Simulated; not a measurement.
# The InAs/GaSb superlattice along [001]: levels across the interface, part 3 of 3

Wanted: how the levels line up in the InAs/GaSb superlattice along [001]. Spin–orbit coupling is left out of the bands unless a step names it.

DFT, LDA, plane-wave PAW, default files, scalar-relativistic.

So far. Step 2 (Bands by layer): The largest force component on a free atom is 0.006 eV/Å, so the atoms are at rest for these settings too.

### Step 3. An end member: InAs

System of this step: InAs. It takes space group I-4m2 (No. 119, tetragonal). The conventional cell has a = 4.268 Å, b = 4.268 Å, c = 6.009 Å, α = 90.00°, β = 90.00°, γ = 90.00°. Nearest to In lie 4 As at 2.61 Å. Nearest to As lie 4 In at 2.61 Å. Farther neighbours are not listed.

The pure end member fixes one end of the scale.

input.yaml

```yaml
crystal:
  lattice:
    - [4.2680965312, 0.0, 0.0]
    - [0.0, 4.2680965312, 0.0]
    - [0.0, 0.0, 6.0093009956]
  atoms:
    - { symbol: In, position: [0.0, 0.0, 0.0] }
    - { symbol: As, position: [0.5, 0.0, 0.25] }
    - { symbol: In, position: [0.5, 0.5, 0.5] }
    - { symbol: As, position: [0.0, 0.5, 0.75] }
kpoints:
  mp_grid: { grid: [8, 8, 6] }
scf:
  occupations: { method: fermi_dirac, width: 0.02 }
  n_extra_bands: 8
hamiltonian:
  xc: lda
  pseudopotentials: { kind: paw }
output:
  forces: true
  stress: true
  write_potential: true
  volumetric_format: []
  dos:
    projected: true
    de: 0.05
    e_range: [-30, 12]
    nscf_kmesh: { grid: [10, 10, 8] }
```

The run is started by

```sh
$ dft run input.yaml --threads 2 --pin off --max-ram 8192MiB --backend cpu --events-out ev --progress --plain --runs-dir out
```

Numbers of over 12 decimals in the logs are rounded to 6 here.

What it wrote:

```text
[...]
Crystal: 4 atoms, lattice volume = 109.469 Å³
Basis set: ecut = 420 eV, 2157 PW (Γ)
Bands: 36, of which v1, the nominal top of the filled ones, is band 28 counted from 1 (27 counted from 0)
Symmetry: 16 space group operations
[...]
k-points: 60 of 384 (time reversal used)
[...]
SCF iter   1: F=—  HF=-20462.504852 eV  |F-HF|=—  |Δ(HF+E_count)|=         —  Δρ=7.20e-3  dr2=4.52e-2  ethr=1.77e-3  ⟨swp⟩=6.7  Hψ=9141  notcnv=0  defer=2
[...]
SCF iter   7: F=-20462.489348 eV  HF=-20462.489348 eV  |F-HF|=3.27e-10  |Δ(HF+E_count)|=   1.24e-7  Δρ=1.77e-6  dr2=3.04e-9  ethr=1.79e-10  ⟨swp⟩=12.7  Hψ=13658  notcnv=0
SCF 1 converged in 7 iterations: F = -20462.489348 eV  dr2 = 3.04e-9
[...]
NSCF: frozen V_eff on 105 k-points
SCF converged after 7 iterations
Free energy (F): -20462.489348 eV
[...]
Internal energy: -20462.489128 eV  (E = F + TS)
E sigma→0 (E₀):  -20462.489238 eV
Entropy (-TS):   -0.000220 eV (-0.055 meV/atom)
Fermi energy:    7.683081 eV
[...]
--- Stress (GPa, compression-positive) ---
       -0.063714       0.000000       0.000000
        0.000000      -0.063714       0.000000
       -0.000000       0.000000       0.050029
  P = ⅓ Tr σ = -0.0258 GPa (-0.258 kbar)
--- Band table (eV; the first three rows and the last of 60) ---
  k-point 0: bands = [... 24 lower, 5.2758, 7.2754, 7.6595, 7.6595, 7.6803, 9.0642, 9.5965, 11.4995, ... 4 higher]
  k-point 1: bands = [... 24 lower, 5.3839, 6.2171, 7.3878, 7.3878, 8.7357, 9.1264, 9.7632, 11.1244, ... 4 higher]
  k-point 2: bands = [... 24 lower, 5.6993, 5.6993, 6.8021, 6.8021, 9.3582, 9.8146, 10.1438, 10.4292, ... 4 higher]
  k-point 59: bands = [... 24 lower, 4.6469, 4.6469, 4.7194, 4.7194, 11.8498, 11.8498, 11.9038, 11.9038, ... 4 higher]
```

The job ended after 20 s (2 threads of Intel Xeon at 2.80GHz (Skylake/Cascade Lake), shared host; peak memory 0.51 GiB; 39 s of CPU time).

Numbers from this step:

```
free energy                                    : -20462.4893 eV
energy at zero smearing                        : -20462.4892 eV
Fermi energy                                   : 7.683 eV
symmetry operations                            : 16
pressure                                       : -0.02580 GPa
zero of energy                                 : Fermi level
share of occupied states in no projected shell : 0.0018 of the occupied states in the window
DOS at the Fermi level                         : 0.0124 states/eV/cell
```

The DOS has structure finer than the step of the table below, so its rows give means over 1 eV, whole bins alone (the curve runs from -16.1 to 5.03 eV). Peaks (eV: height): total -14.3: 110; As 4p -5.8: 3.44, -2.1: 2.44, 2.3: 1.20, 4.2: 1.09; In 5p -10.1: 0.908, -3.2: 1.13, 2.3: 1.59, 4.2: 2.32; As 4s -14.6: 1.14, -10.1: 2.77, 2.3: 0.521; In 5s -5.8: 3.49, 2.3: 1.03.

DOS against E, zero at the Fermi level; means over each step; values in states/eV/cell:

| E (eV) | total | As 4p | In 5p | As 4s | In 5s | In 4d |
| --- | --- | --- | --- | --- | --- | --- |
| -15 | 2.43 | 0.00400 | 0.0212 | 0.134 | 0.00369 | 2.27 |
| -14 | 17.6 | 0.0992 | 0.0142 | 0.0727 | 0.00431 | 17.4 |
| -13 | 0 | 0 | 0 | 0 | 0 | 0 |
| -12 | 0.236 | 0.00448 | 0.0247 | 0.138 | 0.0634 | 0.00458 |
| -11 | 1.58 | 0.0393 | 0.291 | 0.939 | 0.233 | 0.0778 |
| -10 | 2.18 | 0.0243 | 0.462 | 1.43 | 0.114 | 0.145 |
| -9 | 0 | 0 | 0 | 0 | 0 | 0 |
| -8 | 0 | 0 | 0 | 0 | 0 | 0 |
| -7 | 0 | 0 | 0 | 0 | 0 | 0 |
| -6 | 1.94 | 0.883 | 0.114 | 0.0539 | 0.875 | 0.00630 |
| -5 | 1.28 | 0.579 | 0.0951 | 0.112 | 0.482 | 0.0101 |
| -4 | 0.485 | 0.222 | 0.0348 | 0.0695 | 0.152 | 0.00570 |
| -3 | 2.40 | 1.40 | 0.783 | 0.0593 | 0.125 | 0.0158 |
| -2 | 3.37 | 2.23 | 0.965 | 0.0418 | 0.0944 | 0.0258 |
| -1 | 2.29 | 1.71 | 0.503 | 0.0124 | 0.0286 | 0.0253 |
| 0 | 0.228 | 0.190 | 0.0311 | 6.5e-4 | 0.00140 | 0.00346 |
| 1 | 0.318 | 0.0783 | 0.0797 | 0.0554 | 0.0969 | 9.1e-4 |
| 2 | 2.70 | 0.645 | 0.941 | 0.343 | 0.588 | 0.00750 |
| 3 | 1.92 | 0.558 | 0.619 | 0.152 | 0.399 | 0.00460 |
| 4 | 2.98 | 0.746 | 1.47 | 0.0908 | 0.275 | 0.00668 |

From the Fermi level. The planar mean, electrostatic potential by z:

z (Å), planar mean, electrostatic potential (eV) and a bar from the least value:
```
     0.00      -4.24 
     0.13      -4.14 #
     0.27      -3.85 ###
     0.53      -2.87 #########
     0.67      -2.44 ############
     0.80      -2.02 ###############
     0.93      -1.52 ##################
     1.07      -0.98 ######################
     1.34       0.02 ############################
     1.47       0.25 ##############################
     1.60       0.17 #############################
     1.74      -0.19 ###########################
     1.87      -0.71 ########################
     2.00      -1.25 ####################
     2.27      -2.24 #############
     2.40      -2.65 ###########
     2.54      -3.12 ########
     2.67      -3.63 ####
     2.80      -4.02 #
     3.07      -4.22 
     3.21      -4.02 #
     3.34      -3.63 ####
     3.47      -3.12 ########
     3.61      -2.65 ###########
     3.87      -1.78 ################
     4.01      -1.25 ####################
     4.14      -0.71 ########################
     4.27      -0.19 ###########################
     4.41       0.17 #############################
     4.54       0.25 ##############################
     4.81      -0.44 #########################
     4.94      -0.98 ######################
     5.07      -1.52 ##################
     5.21      -2.02 ###############
     5.34      -2.44 ############
     5.61      -3.38 ######
     5.74      -3.85 ###
     5.88      -4.14 #
```

The spectra weight each projected shell by its atomic cross section (Dirac–Hartree–Slater) and angular factor, for linear light with the analyser at 0° from the polarisation. Broadening, on top of any smearing of the DOS itself: a Gaussian of 0.15 eV and a Lorentzian of 0.1 eV plus 0.08 times the binding energy (full widths), Fermi edge at 300 K. Curves are cut 10 eV under the photon energy, above any shell that the free atom's threshold puts out of reach, or at the lower edge of the window: 11.2 eV at 21.2 eV, 16.1 eV at 40.8 eV, 16.1 eV at 60 eV, 16.1 eV at 1486.7 eV and 16.1 eV at 5950 eV. Dipole terms alone, which is rough above 3 keV; no background, satellites or final-state effects.

How the area divides among the shells (%):

| shell | 21.2 eV | 40.8 eV | 60 eV | 1486.7 eV | 5950 eV |
| --- | --- | --- | --- | --- | --- |
| In 5s | 0.0 | 0.4 | 0.3 | 2.0 | 9.2 |
| In 5p | 11.4 | 0.6 | 0.1 | 1.3 | 3.6 |
| In 4d | 0.0 | 95.2 | 98.7 | 85.6 | 59.4 |
| As 4s | 0.1 | 1.2 | 0.7 | 5.1 | 19.5 |
| As 4p | 88.5 | 2.6 | 0.2 | 6.1 | 8.4 |

The DOS rests on a finite mesh, so a small value at the Fermi level is uncertain. At the Fermi level the DOS is 0.01 states/eV a cell, a small value.

### Step 4. An end member: GaSb

System of this step: GaSb. Symmetry: I-4m2, No. 119, tetragonal system. The conventional cell has a = 4.268 Å, b = 4.268 Å, c = 6.059 Å, α = 90.00°, β = 90.00°, γ = 90.00°. Nearest to Ga lie 4 Sb at 2.62 Å. Sb has 4 Ga at 2.62 Å nearest. Farther neighbours are not listed.

The pure end member fixes one end of the scale.

input.yaml, the sections that differ from step 3:

```yaml
crystal:
  lattice:
    - [4.2680965312, 0.0, 0.0]
    - [0.0, 4.2680965312, 0.0]
    - [0.0, 0.0, 6.0585848495]
  atoms:
    - { symbol: Ga, position: [0.0, 0.0, 0.0] }
    - { symbol: Sb, position: [0.5, 0.0, 0.25] }
    - { symbol: Ga, position: [0.5, 0.5, 0.5] }
    - { symbol: Sb, position: [0.0, 0.5, 0.75] }
# kpoints, scf, hamiltonian, output: as in step 3
```

What it wrote:

```text
[...]
Crystal: 4 atoms, lattice volume = 110.367 Å³
Basis set: ecut = 420 eV, 2165 PW (Γ)
Bands: 36, of which v1, the nominal top of the filled ones, is band 28 counted from 1 (27 counted from 0)
Symmetry: 16 space group operations
[...]
k-points: 60 of 384 (time reversal used)
[...]
SCF iter   1: F=—  HF=-20086.107851 eV  |F-HF|=—  |Δ(HF+E_count)|=         —  Δρ=5.87e-3  dr2=1.65e-2  ethr=1.77e-3  ⟨swp⟩=6.6  Hψ=9943  notcnv=0
[...]
SCF iter   7: F=-20086.101691 eV  HF=-20086.101691 eV  |F-HF|=5.78e-9  |Δ(HF+E_count)|=   1.52e-9  Δρ=3.49e-6  dr2=2.08e-8  ethr=1.79e-10  ⟨swp⟩=13.3  Hψ=15883  notcnv=0
SCF 1 converged in 7 iterations: F = -20086.101691 eV  dr2 = 2.08e-8
[...]
SCF converged after 7 iterations
Free energy (F): -20086.101691 eV
[...]
Internal energy: -20086.101560 eV  (E = F + TS)
E sigma→0 (E₀):  -20086.101625 eV
Entropy (-TS):   -0.000131 eV (-0.033 meV/atom)
Fermi energy:    7.927174 eV
[...]
--- Stress (GPa, compression-positive) ---
        0.216795       0.000000      -0.000000
        0.000000       0.216795       0.000000
       -0.000000      -0.000000      -0.034003
  P = ⅓ Tr σ = 0.1332 GPa (1.332 kbar)
--- Band table (eV; the first three rows and the last of 60) ---
  k-point 0: bands = [... 24 lower, 5.1895, 7.8555, 7.8786, 7.8786, 7.9550, 8.6944, 8.9928, 10.6329, ... 4 higher]
  k-point 1: bands = [... 24 lower, 5.2981, 6.4773, 7.5035, 7.5035, 8.6458, 9.2234, 9.2909, 10.3781, ... 4 higher]
  k-point 2: bands = [... 24 lower, 5.6185, 5.6185, 6.7992, 6.7992, 8.7456, 9.4980, 9.9027, 10.5682, ... 4 higher]
  k-point 59: bands = [... 24 lower, 4.3465, 4.3465, 4.5733, 4.5733, 11.5950, 11.5950, 12.1306, 12.1306, ... 4 higher]
```

It took 20 s on 2 threads; peak memory 0.51 GiB.

This step gave:

```
free energy                                    : -20086.1017 eV
energy at zero smearing                        : -20086.1016 eV
Fermi energy                                   : 7.927 eV
pressure                                       : 0.1332 GPa
gap on the k-mesh                              : 0.07646 eV
zero of energy                                 : valence-band maximum
share of occupied states in no projected shell : 0.0014 of the occupied states in the window
```

Simulated valence spectra by photon energy, shown to 13 eV, since a deeper line would dwarf them at some energies; the 100 % can be that line's tail at the edge; this run's widths, added to any smearing of the DOS itself: Gaussian 0.6 eV, Lorentzian 0.05 eV plus 0.05 an eV of depth. The intensity by binding energy, zero at the valence-band maximum; values in % of the maximum within 13 eV:

| binding energy (eV) | 21.2 eV | 150 eV | 900 eV | 1486.7 eV | 8047.8 eV |
| --- | --- | --- | --- | --- | --- |
| -1.0 | 0.872 | 2.03 | 4.39 | 3.49 | 1.00 |
| -0.5 | 1.48 | 2.23 | 5.06 | 4.17 | 1.38 |
| 0.0 | 6.70 | 2.95 | 9.23 | 8.90 | 4.22 |
| 0.5 | 25.5 | 5.22 | 23.9 | 25.7 | 14.4 |
| 1.0 | 57.7 | 9.01 | 49.3 | 54.7 | 31.9 |
| 1.5 | 88.3 | 12.7 | 74.2 | 83.1 | 49.2 |
| 2.0 | 97.5 | 14.3 | 83.6 | 93.7 | 56.2 |
| 2.5 | 98.0 | 14.9 | 86.1 | 96.3 | 58.4 |
| 3.0 | 82.5 | 14.0 | 76.3 | 85.0 | 52.5 |
| 3.5 | 65.0 | 12.5 | 63.3 | 70.0 | 43.7 |
| 4.0 | 28.6 | 9.12 | 36.1 | 38.8 | 25.8 |
| 4.5 | 13.7 | 8.58 | 27.5 | 28.9 | 21.4 |
| 5.0 | 14.6 | 10.2 | 32.7 | 34.8 | 27.0 |
| 5.5 | 19.4 | 12.8 | 43.2 | 46.9 | 37.4 |
| 6.0 | 29.6 | 17.5 | 63.1 | 70.1 | 56.9 |
| 6.5 | 37.2 | 21.4 | 79.2 | 88.8 | 72.3 |
| 7.0 | 18.6 | 15.2 | 46.7 | 49.8 | 38.4 |
| 7.5 | 4.97 | 10.8 | 22.2 | 20.1 | 12.6 |
| 8.0 | 2.40 | 11.3 | 19.8 | 16.5 | 9.45 |
| 8.5 | 2.33 | 14.0 | 25.0 | 21.6 | 14.9 |
| 9.0 | 4.77 | 21.5 | 46.9 | 45.7 | 41.5 |
| 9.5 | 9.60 | 33.9 | 84.9 | 88.3 | 88.5 |
| 10.0 | 10.7 | 38.7 | 95.1 | 98.6 | 97.6 |
| 10.5 | 7.97 | 37.5 | 81.1 | 80.2 | 74.1 |
| 11.0 | 4.56 | 37.8 | 67.6 | 61.2 | 49.6 |
| 11.5 | - | 41.7 | 59.6 | 47.0 | 29.4 |
| 12.0 | - | 51.0 | 59.4 | 39.2 | 13.9 |
| 12.5 | - | 69.7 | 73.1 | 43.1 | 7.56 |

Maxima picked by a test of local sharpness, so broad peaks and shoulders can be missing; peaks within 0.45 eV of a curve's cut are left out. Valence peaks, by row:

| photon energy (eV) | binding energy (eV) | height (% of the maximum within 13 eV) | main shell | its share (%) |
| --- | --- | --- | --- | --- |
| 21.2 | 9.851 | 10.89 | Ga 4p | 63.55 |
| 21.2 | 6.401 | 37.78 | Sb 5p | 90.22 |
| 21.2 | 2.301 | 100 | Sb 5p | 81.43 |
| 150 | 28.75 | 35.96 | Sb 4d | 91.71 |
| 150 | 15.15 | 2331 | Ga 3d | 99.97 |
| 150 | 10.05 | 38.72 | Ga 3d | 58.67 |
| 150 | 6.451 | 21.45 | Ga 4s | 44.61 |
| 150 | 2.451 | 14.93 | Sb 5p | 34.88 |
| 900 | 28.75 | 2610 | Sb 4d | 99.89 |
| 900 | 15.15 | 2147 | Ga 3d | 99.41 |
| 900 | 9.901 | 95.92 | Sb 5s | 52.93 |
| 900 | 6.451 | 79.91 | Ga 4s | 44.15 |
| 900 | 2.351 | 86.78 | Sb 5p | 62.8 |
| 1487 | 28.75 | 2273 | Sb 4d | 99.92 |
| 1487 | 15.15 | 1129 | Ga 3d | 98.93 |
| 1487 | 9.851 | 100 | Sb 5s | 63.22 |
| 1487 | 6.451 | 89.7 | Ga 4s | 46.65 |
| 1487 | 2.351 | 97.21 | Sb 5p | 68.69 |
| 8048 | 28.75 | 305.2 | Sb 4d | 99.89 |
| 8048 | 15.15 | 48.09 | Ga 3d | 89.05 |
| 8048 | 9.851 | 100 | Sb 5s | 83.17 |
| 8048 | 6.451 | 73.08 | Ga 4s | 54.71 |
| 8048 | 2.401 | 58.68 | Sb 5p | 75.97 |

From the valence-band maximum. Table of planar mean, electrostatic potential by z:

| z (Å) | planar mean, electrostatic potential (eV) |
| --- | --- |
| 0.00 | -2.10 |
| 0.13 | -2.10 |
| 0.27 | -2.09 |
| 0.54 | -2.26 |
| 0.67 | -2.47 |
| 0.81 | -2.67 |
| 0.94 | -2.86 |
| 1.08 | -3.11 |
| 1.35 | -3.51 |
| 1.48 | -3.58 |
| 1.62 | -3.55 |
| 1.75 | -3.44 |
| 1.88 | -3.24 |
| 2.02 | -2.98 |
| 2.29 | -2.57 |
| 2.42 | -2.37 |
| 2.56 | -2.18 |
| 2.69 | -2.10 |
| 2.83 | -2.09 |
| 3.10 | -2.10 |
| 3.23 | -2.09 |
| 3.37 | -2.10 |
| 3.50 | -2.18 |
| 3.64 | -2.37 |
| 3.90 | -2.76 |
| 4.04 | -2.98 |
| 4.17 | -3.24 |
| 4.31 | -3.44 |
| 4.44 | -3.55 |
| 4.58 | -3.58 |
| 4.85 | -3.35 |
| 4.98 | -3.11 |
| 5.12 | -2.86 |
| 5.25 | -2.67 |
| 5.39 | -2.47 |
| 5.65 | -2.12 |
| 5.79 | -2.09 |
| 5.92 | -2.10 |

The spectra weight each projected shell by its atomic cross section (Dirac–Hartree–Slater) and angular factor, for linear light with the analyser at 30° from the polarisation. Broadening, on top of any smearing of the DOS itself: a Gaussian of 0.6 eV and a Lorentzian of 0.05 eV plus 0.05 times the binding energy (full widths), Fermi edge at 77 K. Curves are cut 10 eV under the photon energy, above any shell that the free atom's threshold puts out of reach, or at the lower edge of the window: 11.2 eV at 21.2 eV, 30 eV at 150 eV, 30 eV at 900 eV, 30 eV at 1486.7 eV and 30 eV at 8047.8 eV. Dipole terms alone, which is rough above 3 keV; no background, satellites or final-state effects.

How the area divides among the shells (%):

| shell | 21.2 eV | 150 eV | 900 eV | 1486.7 eV | 8047.8 eV |
| --- | --- | --- | --- | --- | --- |
| Ga 4s | 0.3 | 0.7 | 1.1 | 1.7 | 9.3 |
| Ga 4p | 18.8 | 0.3 | 0.7 | 0.9 | 1.3 |
| Ga 3d | 0.0 | 95.9 | 36.6 | 25.2 | 5.6 |
| Sb 5s | 0.2 | 0.8 | 1.5 | 2.4 | 18.4 |
| Sb 5p | 80.7 | 0.5 | 2.2 | 3.5 | 13.6 |
| Sb 4d | 0.0 | 1.8 | 57.9 | 66.3 | 51.7 |

### Step 5. Results

What this shows: No offset is given: the route used here needs clear gaps, and this functional, which underestimates gaps, leaves none in the superlattice and InAs. A full set of core levels wasn't obtained in this session. At 21.2 eV the valence spectrum has its highest listed peaks within 10.8 eV at 1.8 eV (As 4p), 2.4 eV (As 4p) and 6.0 eV (As 4p). At 1486.7 eV the valence spectrum has its highest listed peaks within 13 eV at 1.8 eV (mixed, As 4p leading), 2.4 eV (mixed, As 4p leading), 6.0 eV (mixed, As 4p leading) and 10.6 eV (mixed, As 4s leading), and the deeper In 4d line at 14.7 eV is higher still (without the spin–orbit splitting that a measurement shows). The shell named is the one with most of the intensity, cross sections included, not always the one with most states there. The k-mesh shows a small opening between filled and empty bands, but along the path they come within 0.05 eV of each other or close in steeply between the sampled points, which is below what this mesh and smearing resolve, so no gap is quoted; energies count from the top of the filled bands on the mesh, a little under the Fermi level. Semilocal functionals put filled localised shells such as In 4d too near the top of the filled states. Spin–orbit coupling is left out, which matters for the heavy atoms here.

[Logs are printed without paths, hosts, clocks, repeated set-up lines and the standing remarks that a program may print on its own settings, such as how far it seeks lower states.]

[Hosts, paths, dates, database ids (printed as entryN), source tags and the programs' standing remarks are cut or masked in the printed files.]

[Maps of the electrostatic potential energy from the program leave out the sawtooth potential of an applied field or a dipole correction, so their vacuum need not be flat; work functions include it.]
